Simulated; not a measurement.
# Ba (Im-3m) as a conductor: channels at the Fermi level

Is Ba (Im-3m) a good ballistic conductor?

Main program and level: unnamed code; plane-wave DFT, PBE, PAW files; ballistic transport by layer matching (Landauer), zero bias.

This is a report of a sequence of runs, with most program output left out.

## 1. Set-up

Symmetry: Im-3m, No. 229, cubic system. Conventional cell: a = 5.013 Å, b = 5.013 Å, c = 5.013 Å, α = 90.00°, β = 90.00°, γ = 90.00°. Nearest to Ba lie 8 Ba at 4.34 Å.

## 2. The bulk crystal

A single point of the primitive cell comes first: the pressure and the density of states show where the cell and the Fermi level stand, and the states by energy give velocity sums over the whole Fermi surface.

Contents of input.yaml:

```yaml
crystal:
  lattice:
    - [-2.5065, 2.5065, 2.5065]
    - [2.5065, -2.5065, 2.5065]
    - [2.5065, 2.5065, -2.5065]
  atoms:
    - { symbol: Ba, position: [0.0, 0.0, 0.0] }
hamiltonian:
  xc: pbe
scf:
  occupations: { method: fermi_dirac, width: 0.05 }
kpoints:
  mp_grid: { grid: [12, 12, 12] }
output:
  states_by_energy: { minimum_broadening: 0.025 }
  dos: { projected: false, e_range: [-8, 6], de: 0.05 }
  forces: true
  stress: true
```

Run with:

```sh
$ dft run input.yaml --threads 4 --pin off --max-ram 14336MiB --backend cpu --events-out ev --progress --plain --runs-dir out
```

Elapsed: 18 s, on 4 threads of Arm Neoverse V1, shared host; peak memory 0.7 GiB.

Numbers from this step:

```yaml
free_energy: -5949.5451 eV
energy_at_zero_smearing: -5949.5398 eV
fermi_energy: 5.833 eV
pressure: 0.03889 GPa
```

The density of states has structure finer than the step of the table below, so its rows give means over 0.25 eV, whole bins alone (the curve runs from -8 to 1.25 eV). Peaks (eV: height): -0.250: 2.73, 0.500: 4.35, 0.700: 4.46, 0.950: 4.10.

Cut short of the highest computed levels, where the bands run out. Density of states against energy, zero at the Fermi level; means over each step:

```
energy (eV)  density of states (states/eV a cell)
      -3.00                                     0
      -2.75                                0.0119
      -2.50                                 0.101
      -2.25                                 0.169
      -2.00                                 0.234
      -1.75                                 0.303
      -1.50                                 0.394
      -1.25                                 0.526
      -1.00                                 0.809
      -0.75                                  1.33
      -0.50                                  1.49
      -0.25                                  2.10
       0.00                                  1.17
       0.25                                 0.856
       0.50                                  2.76
       0.75                                  4.11
       1.00                                  3.48
```

The pressure of 0.039 GPa shows that this functional would expand the cell, by an amount that the stiffness sets; the lattice is kept as given.

## 3. Current along the normal of (100)

The cell is set up so that its first two vectors span the (100) plane. A perfect crystal passes every channel, so the count of right-moving states at the Fermi level is the result. The mesh across the current, 14×14, is finer than the density's, because channels open and close sharply across the zone. Energies from -0.27 to 0.27 eV in steps of 0.036 eV cover the slope of the Fermi function at 300 K, so the program can form a conductance.

System of this step: Ba. The structure is cubic, space group Im-3m (No. 229). Conventional cell: a = 5.013 Å, b = 5.013 Å, c = 5.013 Å, α = 90.00°, β = 90.00°, γ = 90.00°. Ba has 8 Ba at 4.34 Å nearest. built on the (1 0 0) plane.

Contents of input.yaml:

```yaml
crystal:
  lattice:
    - [5.013, 0.0, 0.0]
    - [0.0, 5.013, 0.0]
    - [0.0, 0.0, 5.013]
  atoms:
    - { symbol: Ba, position: [0.0, 0.0, 0.0] }
    - { symbol: Ba, position: [0.5, 0.5, 0.5] }
hamiltonian:
  xc: pbe
scf:
  occupations: { method: fermi_dirac, width: 0.05 }
kpoints:
  mp_grid: { grid: [8, 8, 8] }
output:
  transmission:
    leads: [[0, 0]]
    kmesh: [14, 14]
    e_range: [-0.27, 0.27]
    de: 0.036
```

Run time: 2.6 min. Hardware: 4 threads; peak memory 0.75 GiB.

This step gave:

```yaml
free_energy: -11899.0940 eV
energy_at_zero_smearing: -11899.0850 eV
fermi_energy: 5.821 eV
cell_area: 25.13 Å²
ballistic_conductance_of_the_lead: 2.79e14 S/m²
estimated_errors_of_the_lead_s_conductance: 0, 16.5, 0.3 % (band edges, k-mesh, distance from neutral)
lead_conductance_per_cell: 0.9042 G₀
```

Per spin. The open channels, zone mean, lead by energy, zero at the Fermi level:

```
energy (eV)  open channels, zone mean, lead
     -0.270                            1.56
     -0.234                            1.48
     -0.198                            1.46
     -0.162                            1.42
     -0.126                            1.10
     -0.090                            1.12
     -0.054                            1.08
     -0.018                           0.872
      0.018                           0.852
      0.054                           0.852
      0.090                           0.770
      0.126                            0.75
      0.162                           0.709
      0.198                           0.628
      0.234                           0.628
      0.270                           0.628
```

Open channels over k1 and k2. At -0.0180 eV from the Fermi level (the log's summary may quote the solved energy on the other side of it).

Ten even steps from '_' (0.00) to '@' (2.00):
```
@@@@@@__________________@@@@
@@@@@@@@@@__________@@@@@@@@
____@@@@@@__++++++__@@@@@@__
____@@@@@@++++++++++@@@@@@__
________++++++++++++++______
______++++++++++++++++++____
______++++++++++++++++++____
______++++++++++++++++++____
________++++++++++++++______
____@@@@@@++++++++++@@@@@@__
____@@@@@@__++++++__@@@@@@__
@@@@@@@@@@__________@@@@@@@@
@@@@@@__________________@@@@
@@@@@@__________________@@@@
```
Columns: k1 (b1) from -0.5 to 0.429; rows upwards: k2 (b2) from -0.5 to 0.429.

K parallel (0, 0); listed up to 1.5 Å⁻¹. Table of Im kz of the slowest decaying states by energy, zero at the Fermi level:

```
energy (eV)  decay 1 (Å⁻¹)  decay 2 (Å⁻¹)  decay 3 (Å⁻¹)  decay 4 (Å⁻¹)
     -0.270          0.668          0.852          0.857              -
     -0.234         0.0451          0.663          0.846          0.853
     -0.198         0.0784          0.658          0.839          0.848
     -0.162         0.0999          0.652          0.832          0.844
     -0.126          0.116          0.647          0.824          0.839
     -0.090          0.130          0.641          0.817          0.835
     -0.054          0.142          0.636          0.810          0.830
     -0.018          0.152          0.630          0.803          0.826
      0.018          0.161          0.625          0.795          0.821
      0.054          0.169          0.619          0.788          0.816
      0.090          0.176          0.613          0.780          0.812
      0.126          0.182          0.607          0.773          0.807
      0.162          0.188          0.601          0.765          0.802
      0.198          0.194          0.595          0.757          0.798
      0.234          0.199          0.589          0.749          0.793
      0.270          0.203          0.583          0.741          0.788
```

The program's largest error estimate for it is 16 %, from the k-mesh.

By hand: G/A = G0 N/A = 7.748×10⁻⁵ S × 0.9042 / 25.13×10⁻²⁰ m² = 0.279×10¹⁵ S/m², with N the thermal mean of the channels per spin.

## 4. Current along the normal of (110)

The cell is set up so that its first two vectors span the (110) plane. A perfect crystal passes every channel, so the count of right-moving states at the Fermi level is the result.

This run holds the same structure in another cell (a 5.013 → 4.341 Å, b 5.013 → 4.341 Å, c 5.013 → 7.089 Å, γ 90.0 → 109.5°).

Contents of input.yaml:

```yaml
crystal:
  lattice:
    - [4.3413853492, 0.0, 0.0]
    - [-1.4471284497, 4.0930973602, 0.0]
    - [0.0, 0.0, 7.0894525882]
  atoms:
    - { symbol: Ba, position: [0.0, 0.0, 0.0] }
    - { symbol: Ba, position: [0.5, 0.5, 0.5] }
hamiltonian:
  xc: pbe
scf:
  occupations: { method: fermi_dirac, width: 0.05 }
kpoints:
  mp_grid: { grid: [10, 10, 6] }
output:
  transmission:
    leads: [[0, 0]]
    kmesh: [18, 18]
    e_range: [-0.27, 0.27]
    de: 0.036
```

Elapsed: 3.2 min, on 4 threads; peak memory 0.57 GiB.

This step gave:

```yaml
free_energy: -11899.0904 eV
energy_at_zero_smearing: -11899.0800 eV
fermi_energy: 5.823 eV
cell_area: 17.77 Å²
ballistic_conductance_of_the_lead: 2.90e14 S/m²
estimated_errors_of_the_lead_s_conductance: 0, 10.6, 0 % (band edges, k-mesh, distance from neutral)
lead_conductance_per_cell: 0.6657 G₀
```

Per spin. Open channels, zone mean, lead against energy, zero at the Fermi level:

```
energy (eV)  open channels, zone mean, lead
     -0.270                            1.02
     -0.234                            1.03
     -0.198                            1.05
     -0.162                           0.873
     -0.126                           0.849
     -0.090                           0.762
     -0.054                           0.701
     -0.018                           0.651
      0.018                           0.664
      0.054                           0.639
      0.090                           0.565
      0.126                           0.540
      0.162                           0.515
      0.198                           0.491
      0.234                           0.454
      0.270                           0.478
```

Open channels over k1 and k2. At -0.0180 eV from the Fermi level (the log's summary may quote the solved energy on the other side of it).

Values, 12 rows by 16 columns, each cell a mean:
```
1.00 1.00 1.00 1.00 0.44 0.67 1.00 0.41 0.33 0.33 0.33 0.33 0.70 2.33 3.00 1.81
1.00 1.00 1.00 1.00 0.44 0.67 1.00 1.00 1.00 1.00 1.00 1.00 1.00 1.44 2.70 3.00
0.67 0.67 0.67 0.37 0.00 0.00 0.00 0.00 0.67 0.74 1.00 1.00 1.00 1.00 1.00 0.70
0.07 0.67 0.67 0.37 0.00 0.00 0.00 0.00 0.00 0.07 0.56 1.00 1.00 1.00 1.00 0.11
0.07 0.74 1.00 0.56 0.00 0.00 0.00 0.00 0.00 0.00 0.00 0.30 0.85 1.00 1.00 0.11
0.00 0.22 1.00 0.85 0.30 0.00 0.00 0.00 0.00 0.00 0.00 0.00 0.56 1.00 1.00 0.11
0.00 0.22 1.00 1.00 0.63 0.11 0.00 0.00 0.00 0.00 0.00 0.00 0.00 0.67 1.00 0.41
0.00 0.22 1.00 1.00 1.00 0.78 0.15 0.00 0.00 0.00 0.00 0.00 0.00 0.67 1.00 1.00
0.33 0.48 1.00 1.00 1.00 1.00 1.00 0.41 0.30 0.00 0.00 0.00 0.00 0.22 0.33 0.33
1.15 2.33 1.89 1.00 1.00 1.00 1.00 1.00 0.96 0.67 0.67 0.37 0.37 0.89 1.00 1.00
1.15 2.48 3.00 2.11 0.81 0.67 0.67 0.67 0.67 0.74 1.00 0.56 0.56 1.00 1.00 1.00
1.00 1.15 1.67 1.37 0.44 0.00 0.00 0.00 0.00 0.07 0.33 0.19 0.56 1.00 1.00 1.00
```
Columns: k1 (b1) from -0.5 to 0.444; rows upwards: k2 (b2) from -0.5 to 0.444.

K parallel (0, 0); listed up to 1.5 Å⁻¹. Table of Im kz of the slowest decaying states by energy, zero at the Fermi level:

```
energy (eV)  decay 1 (Å⁻¹)  decay 2 (Å⁻¹)  decay 3 (Å⁻¹)  decay 4 (Å⁻¹)
     -0.270          0.272          0.585          0.594          0.892
     -0.234          0.271          0.580          0.584          0.886
     -0.198          0.270          0.573          0.576          0.880
     -0.162          0.269          0.562          0.571          0.874
     -0.126          0.268          0.551          0.566          0.868
     -0.090          0.266          0.540          0.561          0.862
     -0.054          0.264          0.528          0.556          0.856
     -0.018          0.262          0.516          0.551          0.850
      0.018          0.260          0.504          0.546          0.844
      0.054          0.258          0.492          0.541          0.837
      0.090          0.255          0.479          0.536          0.831
      0.126          0.252          0.465          0.531          0.825
      0.162          0.249          0.451          0.526          0.818
      0.198          0.245          0.437          0.520          0.812
      0.234          0.242          0.422          0.515          0.805
      0.270          0.238          0.406          0.510          0.799
```

The ballistic conductance of the lead is 2.9e14 S/m², 4.1 % over the 2.8e14 S/m² of the last finished run, within the error estimates, leads' steps apart, of 16 and 11 %.

## 5. Sums over the Fermi surface

This step: plane-wave DFT, PBE, PAW files; ballistic transport by layer matching (Landauer), zero bias; Drude sums at 300 K from the states by energy.

Numbers from this step:

```yaml
neutral_level: -0.01054 eV from the run's Fermi level
dos_at_the_fermi_level: 1.200 states/eV a cell
dos_at_the_fermi_level_per_atom: 1.200 states/eV an atom
plasma_energies: 2.790, 2.790, 2.790 eV
r_m_s_fermi_speed: 395497 m/s
resistivity_x_relaxation_time_principal_values: 6.28e-21, 6.28e-21, 6.28e-21 Ω m s
resistivity_x_relaxation_time: 6.28e-21 Ω m s
```

Conductivity over relaxation time, 300 K, Cartesian axes of the cell (S/(m s)):

```
159121000000000000000                     0                     0
                    0 159121000000000000000                     0
                    0                     0 159121000000000000000
```

The density of states, thermal kernel of 300 K by energy, zero at the neutral level; read off at these points:

```
energy (eV)  density of states, thermal kernel of 300 K (states/eV a cell)
      -1.50                                                          0.387
      -1.40                                                          0.430
      -1.30                                                          0.481
      -1.20                                                          0.545
      -1.10                                                          0.631
      -1.00                                                          0.766
      -0.90                                                           1.06
      -0.80                                                           1.30
      -0.65                                                           1.29
      -0.55                                                           1.32
      -0.45                                                           1.54
      -0.35                                                           1.79
      -0.25                                                           2.26
      -0.20                                                           2.26
      -0.15                                                           1.86
      -0.05                                                           1.32
       0.00                                                           1.20
       0.05                                                           1.11
       0.15                                                          0.935
       0.25                                                          0.874
       0.35                                                          0.999
       0.45                                                           1.86
       0.55                                                           3.77
       0.65                                                           3.81
       0.75                                                           4.18
       0.80                                                           4.07
       0.90                                                           3.97
       1.00                                                           3.59
       1.10                                                           2.65
       1.20                                                           2.05
       1.30                                                           1.61
       1.40                                                           1.39
       1.50                                                           1.23
```

Squared plasma energy, xx = yy = zz against chemical potential, zero at the neutral level:

chemical potential (eV), squared plasma energy, xx = yy = zz (eV²) and a bar from the least value:
```
    -1.50        6.0 #
    -1.40        6.6 ###
    -1.35        6.9 ###
    -1.25        7.5 #####
    -1.20        7.7 ######
    -1.10        8.2 #######
    -1.00        8.7 #########
    -0.95        9.0 #########
    -0.85        9.7 ###########
    -0.75       10.6 ##############
    -0.70       10.9 ###############
    -0.60       11.3 ################
    -0.55       11.4 ################
    -0.45       11.5 ################
    -0.35       11.5 ################
    -0.30       11.4 ################
    -0.20       10.4 #############
    -0.10        9.1 ##########
    -0.05        8.4 ########
     0.00        7.8 ######
     0.05        7.2 ####
     0.10        6.6 ##
     0.20        5.8 
     0.30        5.7 
     0.35        5.9 #
     0.45        6.9 ####
     0.55        9.6 ###########
     0.60       10.8 ##############
     0.70       12.9 ####################
     0.75       13.6 ######################
     0.85       14.0 #######################
     0.95       15.4 ###########################
     1.00       16.3 ##############################
     1.10       16.1 #############################
     1.20       15.3 ###########################
     1.25       15.0 ##########################
     1.35       14.5 #########################
     1.40       14.1 ########################
     1.50       13.1 #####################
```

The last column is rho x lambda for a spherical Fermi surface alone. Sharvin, by row:

```
   run  G per area (S/m²)  0.75 / (G per area) (Ω m²)
hkl100            2.79e14                    2.69e-15
hkl110            2.90e14                    2.58e-15
```

## 6. Transmission mesh of span 20 Å

This rung of the mesh ladder takes 6×6 points.

This step: plane-wave DFT, PBE, PAW files; ballistic transport by layer matching (Landauer), zero bias.

input.yaml, as its differences from that of step 4:

```diff
@@ -15,6 +15,2 @@
 output:
-  transmission:
-    leads: [[0, 0]]
-    kmesh: [18, 18]
-    e_range: [-0.27, 0.27]
-    de: 0.036
+  transmission: { leads: [[0, 0]], kmesh: [6, 6], e_range: [-0.27, 0.27], de: 0.036 }
```

The job ended after 31 s (4 threads; peak memory 0.56 GiB; 1.8 min of CPU time).

The run finished with changed settings (output.transmission.kmesh = [6, 6]); it serves as a test.

## 7. Transmission mesh of span 40 Å

This rung of the mesh ladder takes 10×10 points.

input.yaml, as its differences from that of step 6:

```diff
@@ -15,2 +15,6 @@
 output:
-  transmission: { leads: [[0, 0]], kmesh: [6, 6], e_range: [-0.27, 0.27], de: 0.036 }
+  transmission:
+    leads: [[0, 0]]
+    kmesh: [10, 10]
+    e_range: [-0.27, 0.27]
+    de: 0.036
```

The job ended after 65 s (4 threads; peak memory 0.57 GiB).

The run finished with changed settings (output.transmission.kmesh = [10, 10]); it serves as a test.

(Continued in part 2 of 2.)

[Logs are printed without paths, hosts, clocks, repeated set-up lines and the standing remarks that a program may print on its own settings, such as how far it seeks lower states.]

[Hosts, paths, dates, database ids (printed as entryN), source tags and the programs' standing remarks are cut or masked in the printed files.]
